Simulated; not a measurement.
# AgBr (Fm-3m): phonons against volume

Aim: how the vibrations of AgBr shift with volume, and the expansion that follows.

Measurements to reproduce:
- volume expansion coefficient 102.3 1e-6/K near room temperature (given in “Descriptors for thermal expansion in solids”, 2017, arXiv:1701.03966)

Program: an electronic-structure code. Level of theory: DFT PBE, scalar-relativistic, plane waves, PAW. Results are calculated unless marked as measured.

The database entry behind the starting cell differs from later determinations by our own check (about 0.6 % short of the room-temperature cell), so it need not match the best structure at ambient conditions.

### Step 1. The structure

It takes space group Fm-3m (No. 225, cubic). Conventional cell: a = 5.740 Å, b = 5.740 Å, c = 5.740 Å, α = 90.00°, β = 90.00°, γ = 90.00°. Ag has 6 Br at 2.87 Å nearest. Br has 6 Ag at 2.87 Å nearest. Farther neighbours and most contacts between anions are not listed.

### Step 2. Probe on a coarse mesh

A cheap single point shows whether the cell is a metal or an insulator and how far it is from rest; that sets the k-mesh and the occupations of what follows.

Input file input.yaml:

```yaml
crystal:
  lattice:
    - [0.0, 2.87015, 2.87015]
    - [2.87015, 0.0, 2.87015]
    - [2.87015, 2.87015, 0.0]
  atoms:
    - { symbol: Ag, position: [0.0, 0.0, 0.0] }
    - { symbol: Br, position: [0.5, 0.5, 0.5] }
kpoints:
  mp_grid: { grid: [6, 6, 6] }
hamiltonian:
  xc: pbe
scf:
  occupations: { method: gaussian, width: 0.1 }
output:
  forces: true
  stress: true
  eigenvalues: true
```

Launch:

```bash
$ dft run input.yaml --threads 2 --pin off --max-ram 5120MiB --backend cpu --events-out ev --progress --plain --runs-dir out
```

Numbers of over 12 decimals in the logs are rounded to 6 here.

The program printed:

```text
Engine: dft, aarch64-unknown-linux-gnu
Pseudopotentials: kind: paw
Pseudopotential: Ag, paw, valence charge 19, recommended cutoff 420 eV (normal), Ag.paw
Pseudopotential: Br, paw, valence charge 7, recommended cutoff 420 eV (normal), Br.paw
Functional definition: PBE
  parameter kappa = 0.804
  parameter beta = 0.066725
  exchange = pbe_x(kappa = kappa, mu = beta*pi^2/3)
  correlation = pbe_c(beta = beta)
Crystal: 2 atoms, lattice volume = 47.287 Å³
Basis set: ecut = 420 eV, 941 PW (Γ), exchange–correlation on 60×60×60 points (8 copies of the dense FFT grid, shifted against one another)
Bands: 17, of which v1, the nominal top of the filled ones, is band 13 counted from 1 (12 counted from 0)
Symmetry: 48 space group operations
Space group: Fm-3m (ITA 225), of the structure as read, at distance tolerance 3.6e-5 Å
k-points: 16 of 216
Non-local potential: Ag, projectors of the file, l = 0: 3, l = 1: 2, l = 2: 2, l = 3: 1
Non-local potential: Br, projectors of the file, l = 0: 2, l = 1: 2, l = 2: 2
PAW form: soft (Blöchl's): semilocal exchange-correlation on the pseudo side does not see the compensation charge
PAW one-centre angular grid: Ag, 590 points (default); XC on 64 Gauss nodes
PAW one-centre angular grid: Br, 110 points (default); XC on 64 Gauss nodes
Initial density: superposition of atomic densities (neutral atoms: chi_scale 0, normalization atom), corrected by the library's trained network
Initial wavefunctions: pseudopotential atomic-orbital guess
Functional: x = pbe(κ = 0.804, μ = 0.219515), c = pbe(β = 0.066725)
SCF iter   1: F=—  HF=-10374.345840 eV  |F-HF|=—  |Δ(HF+E_count)|=         —  Δρ=3.55e-4  dr2=3.00e-5  ethr=1.77e-3  ⟨swp⟩=5.7  Hψ=1274  notcnv=0
preconditioner: auto → none  [insulator: Δε(μ)=0.669 eV  Ē_g=10.606 eV  σ=0.100 eV  W_gap=1.00  n_scr=14 (ndim 8)  ℏωp=22.9 eV  f_vac=0.022  D(μ)=0.00/eV (n_scr^D=0)  ε∞_Penn≈5.7]
SCF iter   2: F=—  HF=-10374.347567 eV  |F-HF|=—  |Δ(HF+E_count)|=   1.73e-3  Δρ=2.28e-4  dr2=1.15e-5  ethr=1.16e-7  ⟨swp⟩=4.6  Hψ=865  notcnv=0
SCF iter   3: F=—  HF=-10374.347591 eV  |F-HF|=—  |Δ(HF+E_count)|=   2.47e-5  Δρ=1.22e-4  dr2=5.31e-6  ethr=4.41e-8  ⟨swp⟩=2.0  Hψ=476  notcnv=0
SCF iter   4: F=—  HF=-10374.347593 eV  |F-HF|=—  |Δ(HF+E_count)|=   2.19e-6  Δρ=3.11e-5  dr2=1.53e-7  ethr=2.04e-8  ⟨swp⟩=2.0  Hψ=397  notcnv=0
iter 5 did not close the SCF: its close was put off for the readings that it lacked (scf_convergence_deferred on its scf_iter line)
SCF iter   5: F=-10374.347594 eV  HF=-10374.347594 eV  |F-HF|=3.76e-9  |Δ(HF+E_count)|=   9.92e-7  Δρ=6.55e-6  dr2=1.64e-8  ethr=5.87e-10  ⟨swp⟩=2.0  Hψ=432  notcnv=0
SCF iter   6: F=-10374.347594 eV  HF=-10374.347594 eV  |F-HF|=1.66e-9  |Δ(HF+E_count)|=   9.76e-9  Δρ=1.39e-6  dr2=5.31e-10  ethr=6.31e-11  ⟨swp⟩=2.8  Hψ=1089  notcnv=0
SCF 1 converged in 6 iterations: F = -10374.347594 eV  dr2 = 5.31e-10
  greatest PAW one-centre occupation: 1.000 electrons in one spin orbital (limit 2), on the Ag atom at site 0 (counted from 0), in its partial waves of l = 0
SCF converged after 6 iterations
Free energy (F): -10374.347594 eV
Harris-Foulkes:  -10374.347594 eV  (|F-HF|=1.66e-9)
Internal energy: -10374.347594 eV  (E = F + TS)
E sigma→0 (E₀):  -10374.347594 eV
Entropy (-TS):   -0.000000 eV (-0.000 meV/atom)
Fermi energy:    8.559686 eV
--- Per-component energies (eV) ---
  E_band       = -361.598713
  E_kinetic    = 661.725148
  E_local      = -3325.117292  (includes V_loc(G=0)·N_el)
  E_nonlocal   = 153.895938
  E_hartree    = 1456.096183
  E_xc         = -447.560343
  E_vxc        = -336.083135  (∫ρ·V_xc dr)
  E_paw        = -6152.069034  (= ΣΔE_a)
  E_vpaw       = -428.213496  (= ΣTr[D̂ρ^β])
  E_aug_tail   = 0.000319  (compensation charges beyond the density's cutoff)
  E_ewald      = -2721.318514
  E_smearing   = -0.000000  (= −TS)
  E_closure    = 0.000000  (closes the sum)
  Σ components = -10374.347594   (vs F -10374.347594, Δ=0.00e0)
--- Forces (eV/Å), atoms counted from 1 ---
  atom   1  Ag    -0.00000000     0.00000000     0.00000000
  atom   2  Br     0.00000000    -0.00000000    -0.00000000
  max |Σ_I F_I| component: 7.23e-31 eV/Å
--- Stress (GPa, compression-positive) ---
        2.342547      -0.000000       0.000000
       -0.000000       2.342547      -0.000000
        0.000000       0.000000       2.342547
  P = ⅓ Tr σ = 2.3425 GPa (23.425 kbar)
--- Band table (eV; the first three rows and the last of 16) ---
  k-point 0: bands = [... 9 lower, 5.4102, 6.2742, 6.2742, 6.2742, 8.8807, 18.1315, 18.1315, 18.1315]
  k-point 1: bands = [... 9 lower, 5.4839, 5.8790, 6.9775, 6.9775, 10.1922, 16.2547, 17.3563, 17.3563]
  k-point 2: bands = [... 9 lower, 5.6372, 5.9652, 7.8362, 7.8362, 11.7064, 14.8641, 15.6695, 15.6695]
  k-point 15: bands = [... 9 lower, 5.8274, 5.8298, 5.9023, 6.5735, 11.2243, 15.4743, 16.4120, 16.4786]
```

Run time: 0.91 s. Hardware: 2 threads of Arm Neoverse V2, shared host; peak memory 0.28 GiB.

In the SCF lines HF is the Harris–Foulkes energy and dr2 the Hartree energy of the density residual, in eV; the loop may stop once dr2 is under the threshold and the program's other checks hold. Hψ counts applications of the Hamiltonian.

This step gave:

```yaml
pressure: 2.343 GPa
volume_per_atom: 23.64 Å³
gap_on_the_k_mesh: 0.6719 eV
```

The start is under 2.3 GPa at this level and looks like an insulator or semiconductor on this mesh.

### Step 3. Relaxation

Phonons are second derivatives about a minimum, so cell and atoms are relaxed first, inside the symmetry of the start.

input.yaml, the sections that differ from step 2:

```yaml
kpoints:
  mp_grid: { grid: [8, 8, 8] }
scf:
  occupations: { method: gaussian, width: 0.02 }
relax:
  adjacent_minimum: "off"
  f_tol: 0.005
  max_steps: 80
  cell: { stress_tol: 0.05 }
# crystal, hamiltonian, output: as in step 2
```

The program printed:

```text
[...]
Crystal: 2 atoms, lattice volume = 47.287 Å³
Basis set: ecut = 420 eV, 941 PW (Γ), exchange–correlation on 60×60×60 points (8 copies of the dense FFT grid, shifted against one another)
Bands: 17, of which v1, the nominal top of the filled ones, is band 13 counted from 1 (12 counted from 0)
Symmetry: 48 space group operations
[...]
k-points: 29 of 512
[...]
SCF iter   1: F=—  HF=-10374.347209 eV  |F-HF|=—  |Δ(HF+E_count)|=         —  Δρ=3.83e-4  dr2=4.06e-5  ethr=1.77e-3  ⟨swp⟩=5.1  Hψ=2450  notcnv=0
[...]
SCF iter   6: F=-10374.348862 eV  HF=-10374.348862 eV  |F-HF|=1.22e-9  |Δ(HF+E_count)|=   2.43e-8  Δρ=2.93e-6  dr2=3.30e-9  ethr=3.57e-10  ⟨swp⟩=2.4  Hψ=1750  notcnv=0
SCF 1 converged in 6 iterations: F = -10374.348862 eV  dr2 = 3.30e-9
[...]
relax step   1: F+E_penalty+E_count = -10374.34886198 eV  Δ(F+E_penalty+E_count) = +0.000e0 eV  max|allowed force component| = 3.760e-29 eV/Å  Δτ_max = 0.0000 Å  P = +2.324 GPa  Ω = 47.287 Å³  (6 SCF iters, dr2 threshold 1.00e-7 eV, accepted)
Crystal: 2 atoms, lattice volume = 50.265 Å³
[...]
iter 1 solved again at ethr=5.43e-6 eV; its pass at ethr=3.10e-3 eV (dr2=1.41e-3 eV) is discarded
[...]
SCF iter   6: F=-10374.365198 eV  HF=-10374.365198 eV  |F-HF|=4.47e-9  |Δ(HF+E_count)|=   2.58e-7  Δρ=3.38e-6  dr2=5.37e-9  ethr=7.69e-10  ⟨swp⟩=5.8  Hψ=2182  notcnv=0
SCF 2 converged in 6 iterations: F = -10374.365198 eV  dr2 = 5.37e-9
relax step   2: F+E_penalty+E_count = -10374.36519751 eV  Δ(F+E_penalty+E_count) = -1.634e-2 eV  max|allowed force component| = 4.142e-30 eV/Å  Δτ_max = 0.0000 Å  P = -0.326 GPa  Ω = 50.265 Å³  energy of the carried Pulay correction = -6.667e-4 eV  (6 SCF iters, dr2 threshold 2.00e-7 eV, accepted)
Crystal: 2 atoms, lattice volume = 49.879 Å³
[...]
SCF iter   4: F=-10374.365719 eV  HF=-10374.365719 eV  |F-HF|=1.66e-8  |Δ(HF+E_count)|=   6.11e-8  Δρ=1.67e-5  dr2=9.85e-8  ethr=7.69e-10  ⟨swp⟩=6.0  Hψ=2334  notcnv=0
SCF 3 converged in 4 iterations: F = -10374.365719 eV  dr2 = 9.85e-8
relax step   3: F+E_penalty+E_count = -10374.36571942 eV  Δ(F+E_penalty+E_count) = -5.219e-4 eV  max|allowed force component| = 4.515e-30 eV/Å  Δτ_max = 0.0000 Å  P = -0.037 GPa  Ω = 49.879 Å³  energy of the carried Pulay correction = -5.841e-4 eV  (4 SCF iters, dr2 threshold 2.00e-7 eV, accepted)
[...]
SCF iter   6: F=-10374.366232 eV  HF=-10374.366232 eV  |F-HF|=0.00e0  |Δ(HF+E_count)|=   6.41e-9  Δρ=6.83e-8  dr2=1.29e-12  ethr=1.00e-12  ⟨swp⟩=6.8  Hψ=2372  notcnv=0
SCF 4 converged in 6 iterations: F = -10374.366232 eV  dr2 = 1.29e-12
relax step   4: F+E_penalty+E_count = -10374.36623198 eV  Δ(F+E_penalty+E_count) = -5.126e-4 eV  max|allowed force component| = 3.172e-30 eV/Å  Δτ_max = 0.0000 Å  P = -0.047 GPa  Ω = 49.879 Å³  stress off target by 4.73e-2 GPa  SCF on the basis re-selected at this cell (its energy is not comparable with the rows above)  (6 SCF iters)
basis re-selected at this cell: Δ(F+E_penalty+E_count) = -5.126e-4 eV, ΔP = -0.010 GPa vs the last step (what re-selecting the basis moved, of the pressure what is left beyond the Pulay correction that the steps carried, after the strain that the cell walked since its last selection, with what the two solves' SCF thresholds leave and, on support functions, any second-order correction that the steps lacked; it is no m [...]
SCF converged after 6 iterations
Free energy (F): -10374.366232 eV
[...]
Internal energy: -10374.366232 eV  (E = F + TS)
E sigma→0 (E₀):  -10374.366232 eV
Fermi energy:    7.677502 eV
[...]
--- Stress (GPa, compression-positive) ---
       -0.047253       0.000000      -0.000000
        0.000000      -0.047253       0.000000
        0.000000       0.000000      -0.047253
  P = ⅓ Tr σ = -0.0473 GPa (-0.473 kbar)
--- Band table (eV; the first three rows and the last of 29) ---
  k-point 0: bands = [... 9 lower, 4.7510, 5.5870, 5.5870, 5.5870, 8.0213, 17.2698, 17.2698, 17.2698]
  k-point 1: bands = [... 9 lower, 4.7885, 5.2381, 6.0075, 6.0075, 8.8302, 15.9486, 16.8708, 16.8708]
  k-point 2: bands = [... 9 lower, 4.8814, 5.1932, 6.6393, 6.6393, 10.1550, 14.4899, 15.5840, 15.5840]
  k-point 28: bands = [... 9 lower, 5.1099, 5.2164, 5.2164, 5.9454, 11.0454, 14.4655, 14.9981, 14.9981]
--- Relaxed structure (3 steps of the walk, 3 accepted, 1 SCFs on fresh bases) ---
  F+E_penalty+E_count = -10374.36623198 eV   max|allowed force component| = 3.172e-30 eV/Å   (the final SCF, on the basis selected at the relaxed cell)
  cell:  # Å, volume = 49.8792 Å³
    - [0, 2.921661, 2.921661]
    - [2.921661, 0, 2.921661]
    - [2.921661, 2.921661, 0]
  atoms:
    - { symbol: Ag, position: [0, 0, 0] }
    - { symbol: Br, position: [0.5, 0.5, 0.5] }
```

It took 3 s on 2 threads; peak memory 0.32 GiB.

The steps of the relaxation:

| step | energy less that of the first step (eV) | largest force component (eV/Å) | pressure (GPa) | volume (Å³) |
| --- | --- | --- | --- | --- |
| 1 | 0.0000 | 0.0000 | 2.32 | 47.29 |
| 2 | -0.0163 | 0.0000 | -0.33 | 50.27 |
| 3 | -0.0169 | 0.0000 | -0.04 | 49.88 |
| 4* | -0.0174 | 0.0000 | -0.05 | 49.88 |

Relaxation steps marked * repeat the geometry before them on a plane-wave basis chosen anew for their cell, so energy and pressure can jump there.

Forces are held to the 48 operations that the run works with; a distortion that breaks them can't arise in this run.

| conventional cell, symmetrised | before | after | change |
| --- | --- | --- | --- |
| a (Å) | 5.740 | 5.843 | +1.8 % |
| b (Å) | 5.740 | 5.843 | +1.8 % |
| c (Å) | 5.740 | 5.843 | +1.8 % |
| volume (Å³/atom) | 23.64 | 24.94 | +5.5 % |

Final coordinates:

```xyz
2
Lattice="0.0000 2.9217 2.9217 2.9217 0.0000 2.9217 2.9217 2.9217 0.0000" Properties=species:S:1:pos:R:3 pbc="T T T"
Ag    0.0000    0.0000    0.0000
Br    2.9217    2.9217    2.9217
```

This step gave:

```yaml
pressure: -0.04725 GPa
gap_on_the_k_mesh: 0.6888 eV
volume_per_atom: 24.94 Å³
```

The relaxation ends with a pressure of -0.05 GPa.

### Step 4. Tight relaxation

The thresholds are tightened for a last relaxation ahead of the phonons, and where mesh or smearing change with them the cell follows.

input.yaml, the sections that differ from step 3:

```yaml
crystal:
  lattice:
    - [0.0, 2.9216610935, 2.9216610935]
    - [2.9216610935, 0.0, 2.9216610935]
    - [2.9216610935, 2.9216610935, 0.0]
  atoms:
    - { symbol: Ag, position: [0.0, 0.0, 0.0] }
    - { symbol: Br, position: [0.5, 0.5, 0.5] }
scf:
  occupations: { method: fixed }
relax:
  adjacent_minimum: "off"
  f_tol: 0.001
  max_steps: 60
  cell: { stress_tol: 0.01 }
# kpoints, hamiltonian, output: as in step 3
```

The program printed:

```text
[...]
Crystal: 2 atoms, lattice volume = 49.879 Å³
Basis set: ecut = 420 eV, 941 PW (Γ), exchange–correlation on 60×60×60 points (8 copies of the dense FFT grid, shifted against one another)
Bands: 17, of which v1, the nominal top of the filled ones, is band 13 counted from 1 (12 counted from 0)
Symmetry: 48 space group operations
[...]
k-points: 29 of 512
[...]
k-point 28: bands = [... 9 lower, 5.1266, 5.2328, 5.2328, 5.9625, 11.0675, 14.4861, 15.0188, 15.0188]
--- Relaxed structure (2 steps of the walk, 2 accepted, 1 SCFs on fresh bases) ---
[...]
cell:  # Å, volume = 49.8157 Å³
    - [0, 2.920420, 2.920420]
    - [2.920420, 0, 2.920420]
    - [2.920420, 2.920420, 0]
  atoms:
    - { symbol: Ag, position: [0, 0, 0] }
    - { symbol: Br, position: [0.500000, 0.500000, 0.500000] }
[key lines of the parts left out:]
SCF converged after 5 iterations
Free energy (F): -10374.366238 eV
Fermi energy:    7.352822 eV
P = ⅓ Tr σ = 0.0020 GPa (0.020 kbar)
```

It took 2.2 s on 2 threads; peak memory 0.31 GiB; 4 s of CPU time.

Little changed from the start: no atom moved by 0.005 Å and no cell edge by 0.1 %.

Numbers from this step:

```
pressure          : 0.001979 GPa
gap on the k-mesh : 0.6883 eV
volume per atom   : 24.91 Å³
```

The residual pressure is 0.0020 GPa, small enough for phonons.

(Continued in part 2 of 3.)

[Logs are printed without paths, hosts, clocks, repeated set-up lines and the standing remarks that a program may print on its own settings, such as how far it seeks lower states.]

[Hosts, paths, dates, database ids (printed as entryN), source tags and the programs' standing remarks are cut or masked in the printed files.]

[A step with changed settings may run another functional than the one named; its input shows which.]

[Pressures of single members of a volume series are the stress at the run's cutoff; with an incomplete basis they can lie off −dE/dV of the same runs, and they are not shown converged.]
